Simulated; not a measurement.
**Ag2IBr (model structure): what the settings do to the optical spectrum**

How far do the settings move the optical read-outs of Ag2IBr (model structure)? The structure is a model built here, which may or may not match a known phase. It was built so: 1 of the 2 Br atoms of the cell replaced by I in the P2_1/m structure of AgBr.

Program: an electronic-structure code. Level of theory: DFT, PBE, plane-wave PAW, default files, scalar-relativistic, independent-particle optical response without local fields. Results are calculated unless marked as measured.

Most raw output is cut from this account.

## (1) The structure

The structure is monoclinic, space group Pm (No. 6). Conventional cell: a = 4.245 Å, b = 4.289 Å, c = 6.034 Å, α = 90.00°, β = 91.15°, γ = 90.00°. I has 6 Ag at 2.98 to 3.06 Å nearest. Ag has 4 I at 2.98 to 3.06 Å and 2 Br at 3.01 to 3.05 Å nearest. Nearest to Ag lie 4 Br at 2.98 to 3.06 Å and 2 I at 3.01 to 3.05 Å. Br has 6 Ag at 2.98 to 3.06 Å nearest. 1 of the 2 Br atoms of the cell replaced by I in the P2_1/m structure of AgBr. Farther neighbours and most contacts between anions are not listed.

## (2) Relaxation

Spectra hang on bond lengths, so the cell is first brought to its minimum.

This step: DFT, PBE, plane-wave PAW, default files, scalar-relativistic, relaxation.

Contents of input.yaml:

```yaml
crystal:
  lattice:
    - [4.24483432, 0.0, 0.0]
    - [0.0, 4.28875716, 0.0]
    - [-0.12094316, 0.0, 6.03318861]
  atoms:
    - { symbol: I, position: [0.723132, 0.75, 0.255405] }
    - { symbol: Ag, position: [0.208525, 0.25, 0.239883] }
    - { symbol: Ag, position: [0.791475, 0.75, 0.760117] }
    - { symbol: Br, position: [0.276868, 0.25, 0.744595] }
kpoints:
  mp_grid: { grid: [5, 5, 4] }
scf:
  occupations: { method: fermi_dirac, width: 0.05 }
hamiltonian:
  xc: pbe
  pseudopotentials: { kind: paw }
output:
  forces: true
  stress: true
relax:
  f_tol: 0.02
  max_steps: 50
  cell: {}
```

Run with:

```bash
$ dft run input.yaml --threads 4 --pin off --max-ram 8192MiB --backend cpu --events-out ev --progress --plain --runs-dir out
```

Wall time 15 s (4 threads of Arm Neoverse V2, shared host); peak memory 0.47 GiB.

The steps of the relaxation:

```
step  energy less that of the first step (eV)  largest force component (eV/Å)  pressure (GPa)  volume (Å³)
   1                                   0.0000                          0.0966           -0.46       109.83
   2                                  -0.0157                          0.0713           -0.02       108.78
   3                                  -0.0217                          0.0089           -0.05       108.76
   4                                  -0.0223                          0.0022            0.03       108.55
   5                                  -0.0224                          0.0011            0.00       108.65
  6*                                  -0.0221                          0.0011            0.00       108.65
```

Relaxation steps marked * repeat the geometry before them on a plane-wave basis chosen anew for their cell, so energy and pressure can jump there.

Forces are held to the 2 operations that the run works with; a distortion that breaks them can't arise in this run.

```
     cell as run  before  after  change
           a (Å)   4.245  4.277  +0.8 %
           b (Å)   4.289  4.279  -0.2 %
           c (Å)   6.034  5.937  -1.6 %
           β (°)   91.15  90.00  -1.3 %
volume (Å³/atom)   27.46  27.16  -1.1 %
```

The atoms that moved most (Å, as changes of fractional coordinates times the final cell):

```
atom      dx     dy      dz  length
 Ag2   0.173  0.000   0.062   0.184
 Ag3  -0.168  0.000  -0.062   0.179
 Br4  -0.116  0.000   0.031   0.120
  I1   0.111  0.000  -0.031   0.115
```

The relaxed structure:

```cif
data_structure
_symmetry_space_group_name_H-M 'P 1'
_symmetry_Int_Tables_number 1
_cell_length_a 4.2767
_cell_length_b 4.2790
_cell_length_c 5.9371
_cell_angle_alpha 90.000
_cell_angle_beta 90.000
_cell_angle_gamma 90.000
_cell_volume 108.65
loop_
_atom_site_label
_atom_site_type_symbol
_atom_site_fract_x
_atom_site_fract_y
_atom_site_fract_z
_atom_site_occupancy
I1 I 0.74899 0.75000 0.25001 1
Ag2 Ag 0.24910 0.25000 0.25000 1
Ag3 Ag 0.75216 0.75000 0.75000 1
Br4 Br 0.24975 0.25000 0.75000 1
```

The relaxation ends with a largest force component of 0.0011 eV/Å and a pressure of 0.00 GPa.

## (3) Spectrum

The spectrum is a sum over vertical transitions between filled and empty bands at the fixed density, so many empty bands are needed.

This step: DFT, PBE, plane-wave PAW, default files, scalar-relativistic, independent-particle optical response without local fields.

Contents of input.yaml:

```yaml
crystal:
  lattice:
    - [4.2764558239, 0.0, 0.0433805335]
    - [0.0, 4.2789642633, 0.0]
    - [-0.0601873055, 0.0, 5.9367543962]
  atoms:
    - { symbol: I, position: [0.7489915793, 0.75, 0.2500052593] }
    - { symbol: Ag, position: [0.2491011036, 0.25, 0.2499978323] }
    - { symbol: Ag, position: [0.752160786, 0.75, 0.7500008509] }
    - { symbol: Br, position: [0.2497465311, 0.25, 0.7499960576] }
kpoints:
  mp_grid: { grid: [5, 5, 4] }
scf:
  occupations: { method: fixed }
hamiltonian:
  xc: pbe
  pseudopotentials: { kind: paw }
output:
  optics:
    e_range: [0, 22]
    de: 0.05
    sigma: 0.1
    nscf_kmesh: { grid: [8, 8, 6] }
    bands: { spectra_wanted_up_to: 22 }
```

Run time: 3.2 min. Hardware: 4 threads; peak memory 3.1 GiB; 13 min of CPU time.

Read-outs, printed or worked out from the files:

- electronic dielectric constant ε∞, mean over x, y and z (by symmetry where fewer were run): 6.952
- absorption onset, first axis (α over 10⁴ cm⁻¹, or the direct gap if that lies higher): 2.279 eV
- main peak of Im epsilon, first axis: 4.102 eV
- photocurrent from vertical transitions in a film 500 nm thick on a perfect mirror (two passes), AM1.5G, no front reflection, all carriers collected: 8.934 mA/cm²
- least direct gap on the mesh: 2.272 eV
- bands summed: 91
- spectra valid up to: 32.21 eV
- program's estimate of the k-sum error in Im epsilon: 0.05 %
- electrons in the f-sum: 39.36

Table of Im ε by photon energy; read off at these points:

```
photon energy (eV)  E ∥ x or y  E ∥ z
              2.00           0      0
              2.50       0.879   1.05
              3.00        1.92   2.29
              3.50        7.29   6.98
              4.00        16.4   17.2
              4.10        17.0   17.0
              4.50        9.65   11.7
              5.00        5.40   6.02
              5.50        4.89   4.49
              6.00        4.29   3.84
              6.50        3.90   4.00
              7.00        4.07   4.15
              7.50        4.45   4.65
              8.00        4.32   4.44
              8.50        4.41   5.68
              9.00        3.41   3.02
              9.50        3.29   3.40
             10.00        3.70   3.14
             10.50        2.81   2.66
             11.00        2.14   2.03
             11.50        1.57   1.57
             12.00        1.16   1.21
             12.50       0.941  0.892
             13.00       0.957  0.942
             13.50       1.000  0.964
             14.00        1.03  0.985
             14.50        1.07   1.04
             15.00        1.03   1.00
             15.50        1.01   1.00
             16.00       0.995  0.937
             16.50        1.18   1.13
             17.00       0.955  0.884
             17.50       0.978  0.898
             18.00       0.985   1.00
             18.50       0.777  0.759
             19.00       0.672  0.668
             19.50       0.621  0.709
             20.00       0.556  0.598
             20.50       0.592  0.561
             21.00       0.506  0.511
             21.50       0.500  0.470
             22.00       0.486  0.459
```

The Im ε (E ∥ x or y) has its highest peak at 4.1 eV. 

## (4) Sum at the mesh points, 7×7×6

How good is the plain sum over mesh points?

input.yaml, as its differences from that of step 3:

```diff
@@ -22,3 +22,4 @@
     sigma: 0.1
-    nscf_kmesh: { grid: [8, 8, 6] }
+    nscf_kmesh: { grid: [7, 7, 6] }
+    kdotp_interpolation: "off"
     bands: { spectra_wanted_up_to: 22 }
```

Run time: 43 s. Hardware: 4 threads; peak memory 1.2 GiB.

This step gave:

```
electronic dielectric constant ε∞, mean over x, y and z (by symmetry where fewer were run) : 6.985
spectra valid up to                                                                        : 32.50 eV
electrons in the f-sum                                                                     : 39.37
```

The sum runs over mesh points 0.21 Å⁻¹ apart with no interpolation, so peaks are partly noise of the mesh and static values carry its error.

The Im ε, E ∥ x or y has structure finer than the step of the table below, so its rows give means over 1 eV, whole bins alone (the curve runs from 0 to 22 eV). Peaks (eV: height): base run 4.1: 17.0; sum at the mesh points, 7×7×6 3.7: 16.9, 4.2: 20.5.

The runs together, line E ∥ x or y. Table of Im ε, E ∥ x or y by photon energy; means over each step:

```
photon energy (eV)  base run  sum at the mesh points, 7×7×6
                 1         0                              0
                 2     0.154                          0.265
                 3      2.70                           2.49
                 4      13.5                           14.1
                 5      6.06                           5.35
                 6      4.28                           4.78
                 7      4.15                           4.07
                 8      4.37                           4.28
                 9      3.60                           3.69
                10      3.30                           3.19
                11      2.10                           2.13
                12      1.20                           1.24
                13     0.957                          0.969
                14      1.03                           1.02
                15      1.04                           1.04
                16      1.02                           1.01
                17      1.01                          0.999
                18     0.922                          0.950
                19     0.674                          0.662
                20     0.585                          0.583
                21     0.518                          0.524
```

ε∞ goes from 6.95 to 6.99 and the least direct gap stays at 2.27 eV, in 22 % of the base run's time.

## (5) Norm-conserving files

Norm-conserving potentials need a higher cutoff and treat the core region otherwise than PAW, so they check the potentials.

This step: DFT, PBE, plane waves, norm-conserving files, scalar-relativistic, independent-particle optical response without local fields.

input.yaml, as its differences from that of step 4:

```diff
@@ -16,3 +16,3 @@
   xc: pbe
-  pseudopotentials: { kind: paw }
+  pseudopotentials: { kind: nc }
 output:
@@ -22,4 +22,3 @@
     sigma: 0.1
-    nscf_kmesh: { grid: [7, 7, 6] }
-    kdotp_interpolation: "off"
+    nscf_kmesh: { grid: [8, 8, 6] }
     bands: { spectra_wanted_up_to: 22 }
```

It took 6.3 min on 4 threads; peak memory 4 GiB.

This step gave:

* electronic dielectric constant ε∞, mean over x, y and z (by symmetry where fewer were run): 6.955
* main peak of Im epsilon, first axis: 4.103 eV
* photocurrent from vertical transitions in a film 500 nm thick on a perfect mirror (two passes), AM1.5G, no front reflection, all carriers collected: 8.927 mA/cm²
* bands summed: 87
* spectra valid up to: 33.27 eV
* program's estimate of the k-sum error in Im epsilon: 0.09 %
* electrons in the f-sum: 32.35

The Im ε, E ∥ x or y has structure finer than the step of the table below, so its rows give means over 1 eV, whole bins alone (the curve runs from 0 to 22 eV). Peaks (eV: height): base run 4.1: 17.0; norm-conserving files 4.1: 17.0.

The runs together, line E ∥ x or y. Table of Im ε, E ∥ x or y by photon energy; means over each step:

```
photon energy (eV)  base run  norm-conserving files
                 1         0                      0
                 2     0.154                  0.154
                 3      2.70                   2.69
                 4      13.5                   13.5
                 5      6.06                   6.08
                 6      4.28                   4.30
                 7      4.15                   4.18
                 8      4.37                   4.42
                 9      3.60                   3.63
                10      3.30                   3.33
                11      2.10                   2.13
                12      1.20                   1.22
                13     0.957                  0.972
                14      1.03                   1.05
                15      1.04                   1.06
                16      1.02                   1.04
                17      1.01                   1.03
                18     0.922                  0.942
                19     0.674                  0.687
                20     0.585                  0.596
                21     0.518                  0.527
```

ε∞ stays at 6.95, the least direct gap stays at 2.27 eV, the onset stays at 2.28 eV and the main peak stays at 4.10 eV, at 2.0 times the base run's time.

## (6) All-electron LAPW

An all-electron basis checks the pseudopotential approximation; it sums at mesh points, without interpolation.

This step: DFT, PBE, all-electron LAPW, scalar-relativistic, independent-particle optical response without local fields.

input.yaml, as its differences from that of step 5:

```diff
@@ -16,3 +16,3 @@
   xc: pbe
-  pseudopotentials: { kind: nc }
+  pseudopotentials: { kind: all_electron, lapw: {} }
 output:
```

Run time: 2.5 min. Hardware: 4 threads; peak memory 1.3 GiB; 9.9 min of CPU time.

This step gave:

| Item | Value |
| --- | --- |
| electronic dielectric constant ε∞, mean over x, y and z (by symmetry where fewer were run) | 6.896 |
| bands summed | 110 |
| spectra valid up to | 34.74 eV |
| electrons in the f-sum | 42.20 |

The sum runs over mesh points 0.18 Å⁻¹ apart with no interpolation, so peaks are partly noise of the mesh and static values carry its error.

The Im ε, E ∥ x or y has structure finer than the step of the table below, so its rows give means over 1 eV, whole bins alone (the curve runs from 0 to 22 eV). Peaks (eV: height): base run 4.1: 17.0; all-electron LAPW 4.0: 20.8, 8.4: 4.99.

The runs together, line E ∥ x or y. The Im ε, E ∥ x or y by photon energy; means over each step:

```
photon energy (eV)  base run  all-electron LAPW
                 1         0                  0
                 2     0.154              0.247
                 3      2.70               2.59
                 4      13.5               13.6
                 5      6.06               5.98
                 6      4.28               4.45
                 7      4.15               3.98
                 8      4.37               4.53
                 9      3.60               3.50
                10      3.30               3.26
                11      2.10               2.18
                12      1.20               1.18
                13     0.957              0.967
                14      1.03               1.03
                15      1.04               1.04
                16      1.02               1.03
                17      1.01              1.000
                18     0.922              0.907
                19     0.674              0.699
                20     0.585              0.562
                21     0.518              0.514
```

ε∞ goes from 6.95 to 6.90 and the least direct gap stays at 2.27 eV, in 77 % of the base run's time. This run lacks the estimate for the higher bands; the summed bands alone gave 6.87 in the other. Part of this change is the error of a sum at mesh points without interpolation, not the method.

## (7) Cost and result

Times are for 4 threads of Arm Neoverse V2, shared host. Results by setting:

```
no.                                              run  electronic dielectric constant ε∞, mean over x, y and z (by symmetry where fewer were run)  least direct gap on the mesh (eV)     time  memory (GiB)
  1                                         spectrum                                                                                       6.952                              2.272  3.2 min           3.1
  2  sum at the mesh points, 7×7×6 (k not converged)                                                                                       6.985                              2.272     43 s           1.2
  3                            norm-conserving files                                                                                       6.955                              2.272  6.3 min           4.0
  4              all-electron LAPW (k not converged)                                                                                       6.896                              2.272  2.5 min           1.3
```

## (8) Results

| Property | Result |
| --- | --- |
| electronic dielectric constant ε∞, mean over x, y and z (by symmetry where fewer were run) (independent particles) | 6.95 |
| absorption onset, first axis (α over 10⁴ cm⁻¹, or the direct gap if that lies higher) | 2.28 eV |
| main peak of Im epsilon, first axis | 4.10 eV |
| photocurrent from vertical transitions in a film 500 nm thick on a perfect mirror (two passes), AM1.5G, no front reflection, all carriers collected | 8.93 mA/cm² |

In words: ε∞ changes by under 1 % in “sum at the mesh points, 7×7×6”, “all-electron LAPW, against the summed bands alone” and “norm-conserving files”. Absorption passes 10⁴ cm⁻¹ from the direct gap on, 2.27 eV, inside the visible range. Excitons and phonon-assisted transitions are missing, and so are local fields; PBE gaps are as a rule too small, which pulls the onset down and ε∞ up. In the base run ε includes the program's bounded estimate of what the bands above those summed add. Spin-orbit coupling is left out although heavy atoms are present.

[Logs are printed without paths, hosts, clocks, repeated set-up lines and the standing remarks that a program may print on its own settings, such as how far it seeks lower states.]

[Hosts, paths, dates, database ids (printed as entryN), source tags and the programs' standing remarks are cut or masked in the printed files.]
